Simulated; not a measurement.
# Angle-resolved view of the (111) face of bcc Li (12-atom slab), part 2 of 3

Wanted: the bands by layer, the work function or ionisation potential, and valence spectra of the (111) face of bcc Li (12-atom slab).

DFT, LDA, plane-wave PAW, default files, scalar-relativistic.

So far, work function, upper face (eV): step 3 (relaxation) 3.02.

**4. Bands by layer**

The main run: bands along the zone's path, each state's share in the top and middle regions, the DOS and the planar potential.

input.yaml reads:

```yaml
crystal:
  lattice:
    - [4.9628996544, 0.0, 0.0]
    - [2.4814498272, 4.2979971772, 0.0]
    - [0.0, 0.0, 24.1435241482]
  atoms:
    - { symbol: Li, position: [0.0, 0.0, 0.7222873919] }
    - { symbol: Li, position: [0.3333333333, 0.3333333333, 0.6771849076] }
    - { symbol: Li, position: [0.6666666667, 0.6666666667, 0.6473374482] }
    - { symbol: Li, position: [0.0, 0.0, 0.603512506] }
    - { symbol: Li, position: [0.3333333333, 0.3333333333, 0.562939091] }
    - { symbol: Li, position: [0.6666666667, 0.6666666667, 0.520979697] }
    - { symbol: Li, position: [0.0, 0.0, 0.479020303] }
    - { symbol: Li, position: [0.3333333333, 0.3333333333, 0.437060909] }
    - { symbol: Li, position: [0.6666666667, 0.6666666667, 0.396487494] }
    - { symbol: Li, position: [0.0, 0.0, 0.3526625518] }
    - { symbol: Li, position: [0.3333333333, 0.3333333333, 0.3228150924] }
    - { symbol: Li, position: [0.6666666667, 0.6666666667, 0.2777126081] }
kpoints:
  mp_grid: { grid: [12, 12, 1] }
scf:
  occupations: { method: fermi_dirac, width: 0.05 }
  n_extra_bands: 11
hamiltonian:
  xc: lda
  pseudopotentials: { kind: paw }
output:
  forces: true
  write_potential: true
  volumetric_format: []
  efg: { contact_densities: true }
  dos:
    projected: true
    de: 0.05
    e_range: [-30, 12]
    method: { smearing: { sigma: 0.15, scheme: gaussian } }
  eigenstates:
    kpoints:
      - [-0.33333333, 0.33333333, 0.0]
      - [-0.375, 0.3125, 0.0]
      - [-0.41666667, 0.29166667, 0.0]
      - [-0.45833333, 0.27083333, 0.0]
      - [0.5, 0.25, 0.0]
      - [0.45833333, 0.22916667, 0.0]
      # [... 30 more points ...]
      - [-0.375, 0.25, 0.0]
      - [-0.35416667, 0.29166667, 0.0]
    e_range: [-8.0, 4.0]
    unfold:
      supercell_matrix: [[1, 0, 0], [0, 1, 0], [0, 0, 1]]
      layers:
        axis: 3
        edges: [0.103547, 0.374122, 0.447551, 0.552449, 0.625878, 0.896453]
```

Run with:

```bash
$ dft run input.yaml --threads 2 --pin off --max-ram 4096MiB --backend cpu --events-out ev --progress --plain --runs-dir out
```

What it wrote:

```text
[...]
Crystal: 12 atoms, lattice volume = 514.994 Å³
Basis set: ecut = 420 eV, 10083 PW (Γ)
Bands: 29, of which v1, the nominal top of the filled ones, is band 18 counted from 1 (17 counted from 0)
Symmetry: 12 space group operations
[...]
k-points: 19 of 144
[...]
SCF iter   1: F=—  HF=-2418.117048 eV  |F-HF|=—  |Δ(HF+E_count)|=         —  Δρ=3.09e-3  dr2=5.59e-2  ethr=1.77e-3  ⟨swp⟩=10.7  Hψ=3501  notcnv=0  defer=5
[...]
SCF iter   6: F=-2418.065888 eV  HF=-2418.065888 eV  |F-HF|=2.94e-9  |Δ(HF+E_count)|=   5.24e-8  Δρ=1.30e-6  dr2=2.86e-8  ethr=2.78e-10  ⟨swp⟩=25.4  Hψ=3849  notcnv=0
SCF 1 converged in 6 iterations: F = -2418.065888 eV  dr2 = 2.86e-8
[...]
SCF converged after 6 iterations
Free energy (F): -2418.065888 eV
[...]
Internal energy: -2418.015097 eV  (E = F + TS)
E sigma→0 (E₀):  -2418.040493 eV
Entropy (-TS):   -0.050792 eV (-4.233 meV/atom)
Fermi energy:    -1.030304 eV
[...]
--- Forces (eV/Å), atoms counted from 1 ---
  atom   1  Li    -0.00000000    -0.00000000    -0.02398308
  atom   2  Li    -0.00000000    -0.00000000     0.00614617
  atom   3  Li     0.00000000    -0.00000000    -0.01242603
  atom   4  Li     0.00000000    -0.00000000     0.00032978
  atom   5  Li    -0.00000000    -0.00000000    -0.16442963
  atom   6  Li     0.00000000     0.00000000     0.03531524
  atom   7  Li     0.00000000    -0.00000000    -0.03531524
  atom   8  Li     0.00000000     0.00000000     0.16442963
  atom   9  Li    -0.00000000     0.00000000    -0.00032978
  atom  10  Li     0.00000000     0.00000000     0.01242603
  atom  11  Li     0.00000000     0.00000000    -0.00614617
  atom  12  Li    -0.00000000     0.00000000     0.02398308
  max |Σ_I F_I| component: 2.28e-18 eV/Å
[...]
atom   1  Li V_zz =    +0.033092   η = 0.0000   by run symmetry: allowed
            electrostatic potential = -157.035745 V   contact ρ = 91.690782 e/Å³
  atom   2  Li V_zz =    +0.081248   η = 0.0000   by run symmetry: allowed
            electrostatic potential = -157.866541 V   contact ρ = 91.739855 e/Å³
  atom   3  Li V_zz =    +0.027246   η = 0.0000   by run symmetry: allowed
            electrostatic potential = -158.047574 V   contact ρ = 91.628056 e/Å³
  atom   4  Li V_zz =    -0.014471   η = 0.0000   by run symmetry: allowed
            electrostatic potential = -158.182058 V   contact ρ = 91.613815 e/Å³
  atom   5  Li V_zz =    +0.017752   η = 0.0000   by run symmetry: allowed
            electrostatic potential = -158.061592 V   contact ρ = 91.657275 e/Å³
  atom   6  Li V_zz =    -0.004060   η = 0.0000   by run symmetry: allowed
            electrostatic potential = -158.043778 V   contact ρ = 91.621677 e/Å³
  atom   7  Li V_zz =    -0.004060   η = 0.0000   by run symmetry: allowed
            electrostatic potential = -158.043778 V   contact ρ = 91.621677 e/Å³
  atom   8  Li V_zz =    +0.017752   η = 0.0000   by run symmetry: allowed
            electrostatic potential = -158.061592 V   contact ρ = 91.657275 e/Å³
  atom   9  Li V_zz =    -0.014471   η = 0.0000   by run symmetry: allowed
            electrostatic potential = -158.182058 V   contact ρ = 91.613815 e/Å³
  atom  10  Li V_zz =    +0.027246   η = 0.0000   by run symmetry: allowed
            electrostatic potential = -158.047574 V   contact ρ = 91.628056 e/Å³
  atom  11  Li V_zz =    +0.081248   η = 0.0000   by run symmetry: allowed
            electrostatic potential = -157.866541 V   contact ρ = 91.739855 e/Å³
  atom  12  Li V_zz =    +0.033092   η = 0.0000   by run symmetry: allowed
            electrostatic potential = -157.035745 V   contact ρ = 91.690782 e/Å³
--- Band table (eV; the first three rows and the last of 19) ---
  k-point 0: bands = [... 14 lower, -3.1799, -2.2381, -1.2747, -0.1991, 0.7879, 1.2208, 1.2208, 1.3289, ... 7 higher]
  k-point 1: bands = [... 14 lower, -3.1374, -2.1942, -1.2317, -0.1648, 0.5522, 0.6736, 0.7865, 1.0121, ... 7 higher]
  k-point 2: bands = [... 14 lower, -3.0100, -2.0628, -1.1047, -0.2349, -0.0636, 0.1758, 0.1789, 0.6372, ... 7 higher]
  k-point 18: bands = [... 14 lower, -2.3644, -1.9666, -1.9666, -1.9484, -1.1637, -1.1637, -1.1262, -0.3017, ... 7 higher]
```

The job ended after 25 s (2 threads of Arm Neoverse V2, shared host; peak memory 0.77 GiB).

This step gave:

```yaml
free_energy: -2418.0659 eV
energy_at_zero_smearing: -2418.0405 eV
smearing_term_ts: 0.05079 eV
fermi_energy: -1.030 eV
share_of_occupied_states_in_no_projected_shell: 0.0935 of the occupied states in the window
dos_at_the_fermi_level: 6.424 states/eV/cell
work_function_upper_face: 2.999 eV
work_function_lower_face: 2.999 eV
```

A(k,E), total over k along the path and E. Zero: Fermi level.

Values in eV⁻¹, 12 rows by 16 columns, each cell a mean:
```
2.1 2.1 2.4 2.7 2.5 3.5 7.0 5.2 3.2 3.1 2.5 2.0 2.0 2.2 2.1 2.1
1.8 2.2 2.1 2.4 2.8 4.1 2.2 3.2 3.9 2.6 2.5 2.8 2.9 2.7 2.2 1.8
2.9 3.0 3.3 4.0 3.9 1.5 1.1 1.2 2.4 3.6 3.6 3.4 3.4 3.1 3.1 3.0
3.4 3.7 4.6 2.8 1.3 1.1 1.1 1.1 1.2 1.9 2.9 2.6 2.5 3.3 3.9 3.4
5.3 3.6 1.5 1.1 1.1 1.1 1.1 1.1 1.1 1.1 1.5 2.9 2.8 2.7 3.2 5.3
0.9 1.8 1.6 1.4 1.2 1.1 1.1 1.1 1.1 1.2 1.4 2.0 2.5 2.3 1.8 0.8
0.1 0.2 0.8 1.5 1.9 1.8 1.6 1.6 1.9 1.8 1.2 0.4 0.1 0.1 0.1 0.1
0.0 0.0 0.1 0.1 0.2 0.4 0.6 0.6 0.3 0.1 0.1 0.1 0.1 0.0 0.0 0.0
0.0 0.0 0.0 0.0 0.0 0.0 0.0 0.0 0.0 0.0 0.0 0.0 0.0 0.0 0.0 0.0
0.0 0.0 0.0 0.0 0.0 0.0 0.0 0.0 0.0 0.0 0.0 0.0 0.0 0.0 0.0 0.0
0.0 0.0 0.0 0.0 0.0 0.0 0.0 0.0 0.0 0.0 0.0 0.0 0.0 0.0 0.0 0.0
0.0 0.0 0.0 0.0 0.0 0.0 0.0 0.0 0.0 0.0 0.0 0.0 0.0 0.0 0.0 0.0
```
Columns: k along the path (Å⁻¹) from 0 to 2.00; rows upwards: E (eV) from -7.7 to 2.86.

A(k,E), top over k along the path and E. Zero: Fermi level.

Ten even steps from '_' (0.00 eV⁻¹) to '@' (2.39 eV⁻¹), each cell a mean:
```
::::------====::..====**@@##======--::::::....::--==----::::
====------------==----++++++==----======--------::::::--====
....::----------::==++--::--==++==--::::--========----::....
====--::..::----++==::______..--========------::--------====
==--::==++----++==::::::::::::::------========----::--======
::==++----++++--..______________..--==--------====++==::::::
++--::++++--......::::::::::::::......::----::....::--++==++
==++**--....::....________________..::::::::::------------==
++==::::::..____......::::::::....______::----------====++++
....::::....::::..______________....::......--------::::....
______..::::..__....::::::::::....__....::....______________
__________....::::::............::::::..____________________
________________........::..........________________________
____________________________________________________________
____________________________________________________________
____________________________________________________________
____________________________________________________________
____________________________________________________________
____________________________________________________________
____________________________________________________________
____________________________________________________________
____________________________________________________________
```
Columns: k along the path (Å⁻¹) from 0 to 2.00; rows upwards: E (eV) from -7.7 to 2.86.

A(k,E), middle over k along the path and E. Zero: Fermi level.

Ten even steps from '_' (0.00 eV⁻¹) to '@' (1.47 eV⁻¹), each cell a mean:
```
__________........==**%%##%%****++--::..::....::....________
________......::==--..==@@**::::----====--::::::..__________
____....::..--==::::++++::--**--::::....----======::....____
..........==++::--**--______::++++----::......::::==--..::..
--::::++##==::==**--..........::====++**--::::......--==----
--**%%++::--##**..______________..====--**++==++++==----==--
@@++::--**##::......................--::::====::::==****##@@
::==%%##==......__________________....----::==******++++--::
@@##==----::______................____..==**--........::++@@
::--::..__::----::..____________..::--::....--**********++::
____::--::..____..::----------::::..____..----......________
________::----....________________..::--::..________________
____________..::--------------------..______________________
______________________......________________________________
____________________________________________________________
____________________________________________________________
____________________________________________________________
____________________________________________________________
____________________________________________________________
____________________________________________________________
____________________________________________________________
____________________________________________________________
```
Columns: k along the path (Å⁻¹) from 0 to 2.00; rows upwards: E (eV) from -7.7 to 2.86.

Peaks of A(k,E) at the labelled points: for each region the eleven nearest the zero at most, each over 6 % of that point's highest, and the highest may be left out; weight and spread sum the levels within three half widths or 0.3 eV, so near peaks share levels. Peaks of the spectral function, the first 40 of 76 rows:

| point | weight on | E (eV) | A (1/eV) | weight near the peak | rms spread of levels (eV) |
| --- | --- | --- | --- | --- | --- |
| K | total | -1.34 | 10.16 | 3 | 0.001 |
| K | total | -0.94 | 10.15 | 3 | 0.009 |
| K | total | -0.12 | 9.607 | 3 | 0.018 |
| K | total | 0.72 | 6.842 | 2 | 0 |
| K | total | 1.06 | 4.05 | 1 | 0 |
| K | total | 1.44 | 3.661 | 1 | 0 |
| K | total | 2.38 | 6.502 | 2 | 0 |
| K | top | -1.34 | 1.623 | 0.451 | 0.001 |
| K | top | -0.94 | 2.99 | 0.91 | 0.009 |
| K | top | -0.12 | 2.676 | 0.835 | 0.017 |
| K | top | 0.74 | 1.744 | 0.496 | 0 |
| K | top | 1.06 | 1.453 | 0.381 | 0 |
| K | top | 1.44 | 1.254 | 0.343 | 0 |
| K | top | 2.38 | 2.907 | 0.9 | 0 |
| K | middle | -1.34 | 3.033 | 0.94 | 0.001 |
| K | middle | -0.94 | 0.611 | 0.12 | 0.007 |
| K | middle | -0.12 | 3.209 | 1.029 | 0.018 |
| K | middle | 0.72 | 0.988 | 0.291 | 0 |
| K | middle | 1.44 | 0.41 | 0.115 | 0 |
| K | middle | 2.38 | 0.273 | 0.079 | 0 |
| Γ | total | -3.32 | 3.411 | 1 | 0 |
| Γ | total | -2.92 | 3.449 | 1 | 0 |
| Γ | total | -2.14 | 3.293 | 1 | 0 |
| Γ | total | -1.2 | 3.285 | 1 | 0 |
| Γ | total | -0.24 | 3.302 | 1 | 0 |
| Γ | total | 0.84 | 3.342 | 1 | 0 |
| Γ | total | 1.82 | 3.965 | 1 | 0 |
| Γ | total | 2.32 | 10.85 | 4 | 0.054 |
| Γ | total | 2.7 | 10.36 | 6 | 0.105 |
| Γ | total | 2.84 | 12.77 | 6 | 0.105 |
| Γ | top | -3.32 | 0.502 | 0.136 | 0 |
| Γ | top | -2.92 | 1.028 | 0.307 | 0 |
| Γ | top | -2.14 | 1.029 | 0.314 | 0 |
| Γ | top | -1.2 | 0.955 | 0.29 | 0 |
| Γ | top | -0.24 | 1.08 | 0.329 | 0 |
| Γ | top | 0.84 | 1.179 | 0.358 | 0 |
| Γ | top | 1.82 | 1.197 | 0.324 | 0 |
| Γ | top | 2.32 | 1.932 | 0.662 | 0.054 |
| Γ | top | 2.7 | 3.146 | 1.753 | 0.096 |
| Γ | top | 2.84 | 3.83 | 1.753 | 0.096 |

* holds the states left over by the projection beside any projected weight of its own. DOS against E, zero at the Fermi level; read off at these points; values in states/eV/cell:

| E (eV) | total | Li 2s | Li 2p* |
| --- | --- | --- | --- |
| -5.17 | 0 | 0 | 0 |
| -4.97 | 0 | 0 | 0 |
| -4.78 | 0 | 0 | 0 |
| -4.58 | 0 | 0 | 0 |
| -4.38 | 0 | 0 | 0 |
| -4.08 | 0 | 0 | 0 |
| -3.88 | 0 | 0 | 0 |
| -3.67 | 8.3e-4 | 8.3e-4 | 0 |
| -3.48 | 0.102 | 0.102 | 2.4e-4 |
| -3.27 | 0.810 | 0.808 | 0.00223 |
| -3.08 | 1.29 | 1.29 | 0.00545 |
| -2.88 | 2.01 | 1.99 | 0.0140 |
| -2.67 | 2.34 | 2.31 | 0.0225 |
| -2.48 | 2.51 | 2.47 | 0.0326 |
| -2.17 | 3.08 | 3.01 | 0.0619 |
| -1.98 | 3.24 | 3.16 | 0.0791 |
| -1.77 | 3.99 | 3.86 | 0.132 |
| -1.57 | 3.26 | 3.13 | 0.132 |
| -1.38 | 4.02 | 3.80 | 0.225 |
| -1.18 | 4.25 | 3.97 | 0.275 |
| -0.97 | 4.68 | 4.28 | 0.395 |
| -0.78 | 4.99 | 4.46 | 0.533 |
| -0.57 | 4.77 | 4.13 | 0.640 |
| -0.38 | 5.37 | 4.35 | 1.02 |
| -0.07 | 6.06 | 4.52 | 1.54 |
| 0.03 | 6.57 | 4.57 | 2.00 |
| 0.12 | 7.18 | 4.52 | 2.66 |
| 0.33 | 6.87 | 3.51 | 3.35 |
| 0.53 | 7.28 | 3.28 | 4.00 |
| 0.72 | 6.85 | 2.34 | 4.51 |
| 0.93 | 6.38 | 2.07 | 4.32 |
| 1.12 | 5.37 | 1.78 | 3.59 |
| 1.32 | 5.47 | 1.95 | 3.52 |
| 1.52 | 5.12 | 1.51 | 3.61 |
| 1.82 | 5.62 | 1.48 | 4.14 |
| 2.02 | 4.25 | 1.18 | 3.08 |
| 2.23 | 4.30 | 1.34 | 2.96 |
| 2.42 | 7.06 | 2.56 | 4.49 |
| 2.62 | 5.38 | 1.38 | 4.00 |

Sums over each group's atoms; a table of it gives point samples, which can step over narrow peaks. Table of DOS of the group by E, zero at the Fermi level; values in states/eV:

| E (eV) | other layers: Li 2s | middle: Li 2s | layer 2: Li 2s | layer 3: Li 2s | layer 1: Li 2s |
| --- | --- | --- | --- | --- | --- |
| -5.12 | 0 | 0 | 0 | 0 | 0 |
| -4.72 | 0 | 0 | 0 | 0 | 0 |
| -4.33 | 0 | 0 | 0 | 0 | 0 |
| -3.92 | 0 | 0 | 0 | 0 | 0 |
| -3.52 | 0.0204 | 0.0295 | 0.00278 | 0.00413 | 9.5e-4 |
| -3.12 | 0.435 | 0.588 | 0.0613 | 0.0893 | 0.0220 |
| -2.92 | 0.750 | 0.679 | 0.127 | 0.166 | 0.0517 |
| -2.52 | 1.11 | 0.783 | 0.199 | 0.252 | 0.0877 |
| -2.12 | 1.38 | 1.06 | 0.289 | 0.305 | 0.173 |
| -1.73 | 1.60 | 1.26 | 0.348 | 0.328 | 0.241 |
| -1.32 | 1.63 | 1.39 | 0.356 | 0.360 | 0.288 |
| -0.93 | 1.82 | 1.49 | 0.388 | 0.322 | 0.443 |
| -0.53 | 1.62 | 1.37 | 0.361 | 0.330 | 0.393 |
| -0.12 | 2.00 | 1.29 | 0.348 | 0.352 | 0.542 |
| 0.07 | 2.06 | 1.27 | 0.369 | 0.349 | 0.500 |
| 0.28 | 1.75 | 0.971 | 0.302 | 0.296 | 0.431 |
| 0.47 | 1.39 | 1.11 | 0.340 | 0.269 | 0.264 |
| 0.88 | 0.848 | 0.696 | 0.243 | 0.182 | 0.206 |
| 1.27 | 0.851 | 0.526 | 0.184 | 0.102 | 0.276 |
| 1.68 | 0.567 | 0.419 | 0.0830 | 0.118 | 0.240 |
| 2.08 | 0.484 | 0.228 | 0.0731 | 0.0423 | 0.278 |
| 2.48 | 1.11 | 0.441 | 0.130 | 0.0297 | 0.684 |

This run's widths, added to any smearing of the DOS itself: Gaussian 0.2 eV, Lorentzian 0.2 eV plus 0.03 an eV of depth. Table of intensity by binding energy, zero at the Fermi level; values in % of the maximum within 13 eV:

| binding energy (eV) | 21.2 eV | 100 eV | 900 eV | 1486.7 eV | 5414.7 eV |
| --- | --- | --- | --- | --- | --- |
| -1.0 | 2.74 | 2.72 | 2.71 | 2.71 | 2.71 |
| -0.5 | 6.56 | 6.52 | 6.47 | 6.47 | 6.47 |
| 0.0 | 56.4 | 55.9 | 55.0 | 54.9 | 54.9 |
| 0.5 | 97.4 | 97.0 | 96.5 | 96.5 | 96.5 |
| 1.0 | 96.6 | 96.8 | 96.9 | 96.9 | 96.9 |
| 1.5 | 81.7 | 81.6 | 82.6 | 82.6 | 82.7 |
| 2.0 | 73.2 | 73.0 | 74.4 | 74.4 | 74.5 |
| 2.5 | 54.8 | 54.1 | 55.8 | 55.9 | 56.0 |
| 3.0 | 35.0 | 34.1 | 35.8 | 35.9 | 36.0 |
| 3.5 | 9.78 | 9.49 | 10.0 | 10.0 | 10.1 |
| 4.0 | 2.85 | 2.80 | 2.90 | 2.91 | 2.91 |
| 4.5 | 1.57 | 1.54 | 1.59 | 1.59 | 1.59 |
| 5.0 | 1.03 | 1.02 | 1.05 | 1.05 | 1.05 |

Maxima picked by a test of local sharpness, so broad peaks and shoulders can be missing; peaks within 0.45 eV of a curve's cut are left out. Valence peaks, by row:

| photon energy (eV) | binding energy (eV) | height (% of the maximum within 13 eV) | main shell | its share (%) |
| --- | --- | --- | --- | --- |
| 21.2 | 0.8 | 100 | Li 2s | 98.38 |
| 21.2 | 0.35 | 97.66 | Li 2s | 97.01 |
| 100 | 0.8 | 100 | Li 2s | 99.69 |
| 900 | 0.8 | 100 | Li 2s | 99.98 |
| 1487 | 0.8 | 100 | Li 2s | 99.99 |
| 5415 | 0.8 | 100 | Li 2s | 100 |

[end of part 2 of 3]

[Logs are printed without paths, hosts, clocks, repeated set-up lines and the standing remarks that a program may print on its own settings, such as how far it seeks lower states.]

[Hosts, paths, dates, database ids (printed as entryN), source tags and the programs' standing remarks are cut or masked in the printed files.]

[Maps of the electrostatic potential energy from the program leave out the sawtooth potential of an applied field or a dipole correction, so their vacuum need not be flat; work functions include it.]
